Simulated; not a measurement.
# AlP: band edges, effective masses and transport

Wanted: the gap, valleys, effective masses and constant-relaxation-time transport of AlP.

Method: DFT LDA, scalar-relativistic, plane waves, norm-conserving pseudopotentials.

The database entry behind the starting cell differs from later determinations by our own check (0.1 to 0.3 % short, probably kX units), so it need not match the best structure at ambient conditions.

**1. Starting point**

The structure is cubic, space group F-43m (No. 216). The conventional cell has a = 5.451 Å, b = 5.451 Å, c = 5.451 Å, α = 90.00°, β = 90.00°, γ = 90.00°. Nearest to Al lie 4 P at 2.36 Å. Nearest to P lie 4 Al at 2.36 Å. Farther neighbours are not listed.

**2. A first look on a coarse mesh**

A coarse mesh with broad smearing shows cheaply whether there is a gap and how far the cell is from rest. The later settings follow from it.

input.yaml

```yaml
crystal:
  lattice:
    - [0.0, 2.7255, 2.7255]
    - [2.7255, 0.0, 2.7255]
    - [2.7255, 2.7255, 0.0]
  atoms:
    - { symbol: Al, position: [0.0, 0.0, 0.0] }
    - { symbol: P, position: [0.75, 0.75, 0.75] }
kpoints:
  mp_grid: { grid: [6, 6, 6] }
hamiltonian:
  xc: lda
  pseudopotentials: { kind: nc }
scf:
  occupations: { method: gaussian, width: 0.05 }
output:
  forces: true
  stress: true
  eigenvalues: true
```

Started as:

```bash
> dft run input.yaml --threads 4 --pin off --max-ram 9216MiB --backend cpu --events-out ev --progress --plain --runs-dir out
```

The log of the run:

```text
Engine: dft, aarch64-unknown-linux-gnu
Pseudopotentials: kind: nc
Pseudopotential: Al, nc, valence charge 3, recommended cutoff 598.650497 eV (normal), Al.nc.paw (PseudoDojo's, or run here from an input of PseudoDojo's)
Pseudopotential: P, nc, valence charge 5, recommended cutoff 653.07327 eV (normal), P.nc.paw (PseudoDojo's, or run here from an input of PseudoDojo's)
Functional definition: SPW92
  exchange = slater_x
  correlation = pw_c
Crystal: 2 atoms, lattice volume = 40.492 Å³
Basis set: ecut = 653.07327 eV, 1471 PW (Γ)
Bands: 8, of which v1, the nominal top of the filled ones, is band 4 counted from 1 (3 counted from 0)
Symmetry: 24 space group operations
Space group: F-43m (ITA 216), of the structure as read, at distance tolerance 3.4e-5 Å
k-points: 16 of 216 (time reversal used)
Non-local potential: Al, projectors of the file, l = 0: 2, l = 1: 2, l = 2: 2
Non-local potential: P, projectors of the file, l = 0: 2, l = 1: 2, l = 2: 2
Initial density: superposition of atomic densities (chi_scale 0.1, normalization cell, long waves kept (reshape's long-wave potential 0.00 eV rms))
Initial wavefunctions: pseudopotential atomic-orbital guess
Functional: x = slater, c = lda
SCF iter   1: F=—  HF=-255.085491 eV  |F-HF|=—  |Δ(HF+E_count)|=         —  Δρ=4.57e-2  dr2=1.09e0  ethr=3.10e-3  ⟨swp⟩=6.5  Hψ=1276  notcnv=0
preconditioner: auto → none  [insulator: Δε(μ)=2.142 eV  Ē_g=10.207 eV  σ=0.050 eV  W_gap=1.00  n_scr=8 (ndim 8)  ℏωp=16.5 eV  f_vac=0.000  D(μ)=0.00/eV (n_scr^D=0)  ε∞_Penn≈3.6]
SCF iter   2: F=—  HF=-254.768890 eV  |F-HF|=—  |Δ(HF+E_count)|=   3.17e-1  Δρ=1.84e-2  dr2=9.42e-2  ethr=3.10e-3  ⟨swp⟩=3.2  Hψ=418  notcnv=0
SCF iter   3: F=—  HF=-254.750135 eV  |F-HF|=—  |Δ(HF+E_count)|=   1.88e-2  Δρ=6.11e-3  dr2=1.09e-2  ethr=1.18e-3  ⟨swp⟩=1.0  Hψ=128  notcnv=0
SCF iter   4: F=—  HF=-254.748156 eV  |F-HF|=—  |Δ(HF+E_count)|=   1.98e-3  Δρ=4.92e-4  dr2=8.42e-5  ethr=1.37e-4  ⟨swp⟩=1.6  Hψ=154  notcnv=0
SCF iter   5: F=—  HF=-254.748158 eV  |F-HF|=—  |Δ(HF+E_count)|=   2.43e-6  Δρ=5.77e-5  dr2=1.07e-6  ethr=1.05e-6  ⟨swp⟩=2.4  Hψ=192  notcnv=0
SCF iter   6: F=-254.748158 eV  HF=-254.748158 eV  |F-HF|=3.80e-9  |Δ(HF+E_count)|=   1.31e-7  Δρ=1.44e-5  dr2=3.87e-8  ethr=1.25e-9  ⟨swp⟩=7.5  Hψ=845  notcnv=0
SCF 1 converged in 6 iterations: F = -254.748158 eV  dr2 = 3.87e-8
SCF converged after 6 iterations
Free energy (F): -254.748158 eV
Harris-Foulkes:  -254.748158 eV  (|F-HF|=3.80e-9)
Internal energy: -254.748158 eV  (E = F + TS)
E sigma→0 (E₀):  -254.748158 eV
Fermi energy:    5.610553 eV
--- Per-component energies (eV) ---
  E_band       = 3.317533
  E_kinetic    = 92.639995
  E_local      = -89.153703  (includes V_loc(G=0)·N_el)
  E_nonlocal   = 40.917369
  E_hartree    = 24.874187
  E_xc         = -86.352092
  E_vxc        = -90.835065  (∫ρ·V_xc dr)
  E_ewald      = -237.673915
  E_smearing   = -0.000000  (= −TS)
  E_closure    = -0.000000  (closes the sum)
  Σ components = -254.748158   (vs F -254.748158, Δ=0.00e0)
--- Forces (eV/Å), atoms counted from 1 ---
  atom   1  Al    -0.00000000     0.00000000     0.00000000
  atom   2  P      0.00000000    -0.00000000    -0.00000000
  max |Σ_I F_I| component: 2.04e-16 eV/Å
--- Stress (GPa, compression-positive) ---
       -1.133420       0.000000      -0.000000
        0.000000      -1.133420       0.000000
        0.000000       0.000000      -1.133420
  P = ⅓ Tr σ = -1.1334 GPa (-11.334 kbar)
--- Band table (eV; the first three rows and the last of 16) ---
  k-point 0: bands = ["-6.6522", "4.8902", "4.8902", "4.8902", "8.0198", "9.3694", "9.3694", "9.3694"]
  k-point 1: bands = ["-6.3461", "2.9829", "4.6440", "4.6440", "8.3817", "9.8058", "9.8058", "10.4314"]
  k-point 2: bands = ["-5.5463", "0.4945", "4.2691", "4.2691", "7.8048", "9.8577", "9.8577", "12.6682"]
  k-point 15: bands = ["-4.2350", "-0.2105", "1.9315", "2.1733", "8.0988", "9.0943", "12.4386", "12.7899"]
```

Run time: 0.85 s. Hardware: 4 threads of Arm Neoverse V2, shared host; peak memory 0.26 GiB.

Numbers from this step:

```yaml
free_energy: -254.7482 eV
pressure: -1.133 GPa
energy_per_atom: -127.3741 eV
volume_per_atom: 20.25 Å³/atom
vbm_k: 0, 0, 0
cbm_k: 0, -0.5, -0.5
gap_on_the_ground_state_mesh: 1.441 eV
direct_gap_on_the_ground_state_mesh: 3.130 eV
```

The cell starts stretched (-1.1 GPa), and the mesh shows a gap of 1.44 eV.

**3. The cell as tabulated**

The cell keeps its given size, so that the results do not carry the functional's error in volume. Symmetry or small forces leave the ions in place.

input.yaml, the sections that differ from step 2:

```yaml
kpoints:
  mp_grid: { grid: [8, 8, 8] }
scf:
  occupations: { method: gaussian, width: 0.02 }
output:
  forces: true
  stress: true
  eigenvalues: true
  populations: true
# crystal, hamiltonian: as in step 2
```

The log of the run:

```text
[...]
Crystal: 2 atoms, lattice volume = 40.492 Å³
Basis set: ecut = 653.07327 eV, 1471 PW (Γ)
Bands: 8, of which v1, the nominal top of the filled ones, is band 4 counted from 1 (3 counted from 0)
Symmetry: 24 space group operations
[...]
k-points: 29 of 512 (time reversal used)
[...]
SCF iter   1: F=—  HF=-255.090697 eV  |F-HF|=—  |Δ(HF+E_count)|=         —  Δρ=4.56e-2  dr2=1.08e0  ethr=3.10e-3  ⟨swp⟩=6.5  Hψ=2296  notcnv=0
[...]
SCF iter   6: F=-254.756673 eV  HF=-254.756673 eV  |F-HF|=5.71e-9  |Δ(HF+E_count)|=   3.16e-8  Δρ=1.22e-5  dr2=3.32e-8  ethr=1.25e-9  ⟨swp⟩=7.4  Hψ=1536  notcnv=0
SCF 1 converged in 6 iterations: F = -254.756673 eV  dr2 = 3.32e-8
SCF converged after 6 iterations
Free energy (F): -254.756673 eV
[...]
Internal energy: -254.756673 eV  (E = F + TS)
E sigma→0 (E₀):  -254.756673 eV
Fermi energy:    5.607791 eV
[...]
--- Stress (GPa, compression-positive) ---
       -1.168689       0.000000       0.000000
        0.000000      -1.168689       0.000000
        0.000000       0.000000      -1.168689
  P = ⅓ Tr σ = -1.1687 GPa (-11.687 kbar)
--- Band table (eV; the first three rows and the last of 29) ---
[...]
--- Löwdin populations: 2 sites ---
  site symbol       q [e]
     0     Al      2.6274
     1      P      5.3143
  spilling = 0.007286 (of n_electrons = 8.000000)
```

Wall time 0.77 s (4 threads); peak memory 0.29 GiB; 2.7 s of CPU time.

Numbers from this step:

| Item | Value |
| --- | --- |
| free energy | -254.7567 eV |
| pressure | -1.169 GPa |
| energy per atom | -127.3783 eV |
| gap on the ground-state mesh | 1.445 eV |
| direct gap on the ground-state mesh | 3.131 eV |

The value for the gap on the ground-state mesh stays at 1.44 eV, as in step 2 (changed since: k-mesh 8×8×8 and smearing width 0.02 eV).

**4. Band mesh and path**

A mesh of 16×16×16 points at fixed density shows where the extrema lie and feeds the interpolation.

input.yaml, the sections that differ from step 3:

```yaml
kpoints:
  mp_grid: { grid: [8, 8, 8] }
  band_path:
    path:
      - [[0.0, 0.0, 0.0], [-0.5, -0.5, 0.0], [-0.375, -0.375, 0.25]]
      - [[-0.375, 0.0, 0.375], [0.0, 0.0, 0.0], [0.0, 0.0, 0.5], [-0.5, -0.25, 0.25], [-0.5, -0.5, 0.0]]
    npoints: 8
scf:
  occupations: { method: gaussian, width: 0.01 }
  n_extra_bands: 8
output:
  eigenvalues: true
  boltztrap: { nscf_kmesh: [16, 16, 16] }
checkpoint:
  read: start.run
  write: ck
  compress: false
  write_wavefunctions: false
  write_every: 100000
# crystal, hamiltonian: as in step 3
```

The log of the run:

```text
[...]
Crystal: 2 atoms, lattice volume = 40.492 Å³
Basis set: ecut = 653.07327 eV, 1471 PW (Γ)
Bands: 12, of which v1, the nominal top of the filled ones, is band 4 counted from 1 (3 counted from 0)
Symmetry: 24 space group operations
[...]
k-points: 29 of 512 (time reversal used)
[...]
Stability of the state it starts from, as read at its close in the unpolarized treatment: not read negative (Ritz values of 1 − χ₀K, real part plus size of imaginary part, from 1.0 to 1.7, by its mixing steps under the symmetry group of the SCF that read it)
[...]
iter 1 solved again at ethr=6.48e-7 eV; its pass at ethr=3.10e-3 eV (dr2=5.19e-5 eV) is discarded
SCF iter   1: F=—  HF=-254.756673 eV  |F-HF|=—  |Δ(HF+E_count)|=         —  Δρ=1.23e-5  dr2=3.37e-8  ethr=6.48e-7  ⟨swp⟩=3.1  Hψ=3921  notcnv=0
eigensolver tolerance schedule: the retry pair's looser diagonalisation over-reported the residual by 1538.19 of it (diagonalisation noise at 0.47 of the residual, at the tolerance the schedule requests for it); recorded, not acted on — ethr = c·dr2/N_el stays at c = 1.0e-1
[...]
SCF iter   2: F=-254.756673 eV  HF=-254.756673 eV  |F-HF|=1.08e-10  |Δ(HF+E_count)|=   1.03e-8  Δρ=5.53e-6  dr2=5.93e-9  ethr=4.21e-10  ⟨swp⟩=4.1  Hψ=1248  notcnv=0
SCF 1 converged in 2 iterations: F = -254.756673 eV  dr2 = 5.93e-9
NSCF: frozen V_eff on 50 k-points
[...]
SCF converged after 2 iterations
Free energy (F): -254.756673 eV
[...]
Internal energy: -254.756673 eV  (E = F + TS)
E sigma→0 (E₀):  -254.756673 eV
Fermi energy:    5.607773 eV
[...]
--- Band table (eV; the first three rows and the last of 29) ---
  k-point 0: bands = [-6.6562, 4.8853, 4.8853, 4.8853, 8.0167, 9.3680, 9.3680, 9.3680, ... 4 higher]
  k-point 1: bands = [-6.4822, 3.6345, 4.7347, 4.7347, 8.4589, 9.6527, 9.6527, 9.8703, ... 4 higher]
  k-point 2: bands = [-5.9918, 1.6647, 4.4370, 4.4370, 8.0796, 9.9593, 9.9593, 11.6843, ... 4 higher]
  k-point 28: bands = [-4.2275, -0.0874, 1.6579, 2.0182, 9.1157, 10.7467, 10.9099, 11.1574, ... 4 higher]
```

The job ended after 3.4 s (4 threads; peak memory 0.29 GiB; 13 s of CPU time).

The electronic bands at the labelled points (eV, zero at the Fermi level of the run; v1 is the highest filled band, c1 the lowest empty one):

| point | v3 | v2 | v1 | c1 | c2 | c3 | c4 |
| --- | --- | --- | --- | --- | --- | --- | --- |
| Γ | -0.72 | -0.72 | -0.72 | 2.41 | 3.76 | 3.76 | 3.76 |
| halfway | -3.65 | -2.03 | -2.03 | 2.02 | 3.25 | 6.28 | 6.28 |
| X | -6.09 | -2.85 | -2.85 | 0.72 | 1.62 | 10.20 | 10.20 |
| halfway | -6.00 | -3.44 | -2.75 | 1.10 | 2.36 | 9.14 | 9.46 |
| U | -5.80 | -4.20 | -2.48 | 1.59 | 4.29 | 7.66 | 7.91 |
| jump to K | -5.80 | -4.20 | -2.48 | 1.59 | 4.29 | 7.66 | 7.91 |
| halfway | -4.20 | -2.70 | -1.14 | 3.47 | 4.42 | 4.70 | 5.36 |
| Γ | -0.72 | -0.72 | -0.72 | 2.41 | 3.76 | 3.76 | 3.76 |
| halfway | -3.94 | -1.17 | -1.17 | 2.47 | 4.35 | 4.35 | 6.08 |
| L | -6.32 | -1.49 | -1.49 | 1.95 | 4.02 | 4.02 | 7.37 |
| halfway | -5.96 | -3.36 | -2.23 | 3.13 | 3.70 | 6.09 | 6.88 |
| W | -5.70 | -3.95 | -3.59 | 3.51 | 5.14 | 5.30 | 5.55 |
| halfway | -5.92 | -3.42 | -3.27 | 1.82 | 2.75 | 7.83 | 8.20 |
| X | -6.09 | -2.85 | -2.85 | 0.72 | 1.62 | 10.20 | 10.20 |

The electronic bands as a text plot (rows in eV, shown from -6.3 to 3.8 only):

```
    3.5 |++++                   +++  +++            +++  ++
    3.1 |  ++ ++              ++   ++                ++++  +
    2.7 | +  +  ++      +   ++       +  ++++        +       ++
    2.3 |+             +              ++    ++++  ++          +
    1.9 |     ++  +++ +    +                    ++           + ++
    1.4 |       ++   +   ++                                   +
    1.0 |         +++ +++                                      +
    0.6 |            +                                          +
    0.2 |
   -0.2 |
   -0.7 |*                         ******
   -1.1 | ***                   ***  *  *****
   -1.5 |    *                **   **        ********
   -1.9 |  ** **            **   **      **       ** *
   -2.3 |       **        **       **               * *
   -2.8 |    *    ********      *                    * *        *
   -3.2 |             *          **        *          * **   ***
   -3.6 |     **       **     **                       *  ****
   -4.0 |                ** **  *           *           ****
   -4.4 |       **         *
   -4.9 |                     **             **
   -5.3 |         *         **
   -5.7 |          **    ***                   *       ******
   -6.1 |            ****                       *******      ****
         Γ           X  U|K            Γ         L        W     X
```

On this path the gap is indirect, 1.44 eV, with the valence top at Γ and the conduction bottom at X. The least direct gap is 3.13 eV.

**5. Effective masses**

The curvature is taken from levels at small steps around each extremum, in 13 directions and at two step lengths.

input.yaml, the sections that differ from step 4:

```yaml
kpoints:
  mp_grid: { grid: [8, 8, 8] }
output:
  eigenvalues: true
  eigenstates:
    kpoints:
      - [0.0, -0.5, -0.5]
      - [0.0, -0.496529786, -0.496529786]
      - [0.003470214, -0.5, -0.496529786]
      - [0.003470214, -0.496529786, -0.5]
      - [0.002453812, -0.497546188, -0.495092376]
      - [-0.002453812, -0.497546188, -0.5]
      - [0.002453812, -0.495092376, -0.497546188]
      - [-0.002453812, -0.5, -0.497546188]
      [... 98 more points cut here ...]
# crystal, hamiltonian, scf, checkpoint: as in step 4
```

The log of the run:

```text
[...]
Crystal: 2 atoms, lattice volume = 40.492 Å³
Basis set: ecut = 653.07327 eV, 1471 PW (Γ)
Bands: 12, of which v1, the nominal top of the filled ones, is band 4 counted from 1 (3 counted from 0)
Symmetry: 24 space group operations
[...]
k-points: 29 of 512 (time reversal used)
[...]
SCF iter   2: F=-254.756673 eV  HF=-254.756673 eV  |F-HF|=1.08e-10  |Δ(HF+E_count)|=   1.03e-8  Δρ=5.53e-6  dr2=5.93e-9  ethr=4.21e-10  ⟨swp⟩=4.1  Hψ=1248  notcnv=0
SCF 1 converged in 2 iterations: F = -254.756673 eV  dr2 = 5.93e-9
[...]
SCF converged after 2 iterations
Free energy (F): -254.756673 eV
[...]
Internal energy: -254.756673 eV  (E = F + TS)
E sigma→0 (E₀):  -254.756673 eV
Fermi energy:    5.607773 eV
[...]
--- Band table (eV; the first three rows and the last of 29) ---
  k-point 0: bands = [-6.6562, 4.8853, 4.8853, 4.8853, 8.0167, 9.3680, 9.3680, 9.3680, ... 4 higher]
  k-point 1: bands = [-6.4822, 3.6345, 4.7347, 4.7347, 8.4589, 9.6527, 9.6527, 9.8703, ... 4 higher]
  k-point 2: bands = [-5.9918, 1.6647, 4.4370, 4.4370, 8.0796, 9.9593, 9.9593, 11.6843, ... 4 higher]
  k-point 28: bands = [-4.2275, -0.0874, 1.6579, 2.0182, 9.1157, 10.7467, 10.9099, 11.1574, ... 4 higher]
```

The job ended after 2.4 s (4 threads; peak memory 0.29 GiB).

This step gave:

```
gap                             : 1.445 eV
least direct gap at the extrema : 3.131 eV
```

Principal masses from central differences at 0.008 and 0.03 1/Å; none where several bands meet, where no mass tensor could be fitted or where the gap at the point is too small for a parabola. Band extrema:

```
      band  point  k1    k2    k3  valleys in the zone  degeneracy  E - E_VBM (eV)  direct gap there (eV)  m1 (m_e)  m2 (m_e)  m3 (m_e)  DOS mass of one valley (m_e)  conductivity mass (m_e)  non-parabolicity (1/eV)
conduction      X   0  -0.5  -0.5                    3           1           1.445                  3.573     0.241     0.241     0.775                         0.356                    0.313                        -
   valence      Γ   0     0     0                    1           3               0                  3.131         -         -         -                             -                        -                        -
```

Cartesian directions of the cell. Directional masses, by row:

```
      band  point  branch from the edge  offset from the edge (eV)  m along 100 (m_e)  m along 010 (m_e)  m along 001 (m_e)  m along 110 (m_e)  m along 101 (m_e)  m along 011 (m_e)  m along 111 (m_e)
conduction      X                     1                          0              0.783              0.241              0.241              0.367              0.367              0.242              0.313
   valence      Γ                     1                          0              0.541              0.541              0.541               6.65               6.65               6.65                1.4
   valence      Γ                     2                          0              0.541              0.541              0.541              0.541              0.541              0.541                1.4
   valence      Γ                     3                          0              0.194              0.194              0.194              0.146              0.146              0.146              0.135
```

The band alignment (eV, zero at the valence-band maximum):

```
              energy (eV)
conduction X         1.45
   valence Γ         0.00
   valence Γ         0.00
   valence Γ         0.00
```

The refined gap is 1.445 eV, within a few meV of the value on the ground-state mesh. The valence top is threefold here, which spin–orbit coupling would split.

(Part 1 of 2 ends here.)

[Launcher and loader lines and one remark on files are left out of these logs.]

[Logs are printed without paths, hosts, clocks, repeated set-up lines and the standing remarks that a program may print on its own settings, such as how far it seeks lower states.]

[Hosts, paths, dates, database ids (printed as entryN), source tags and the programs' standing remarks are cut or masked in the printed files.]
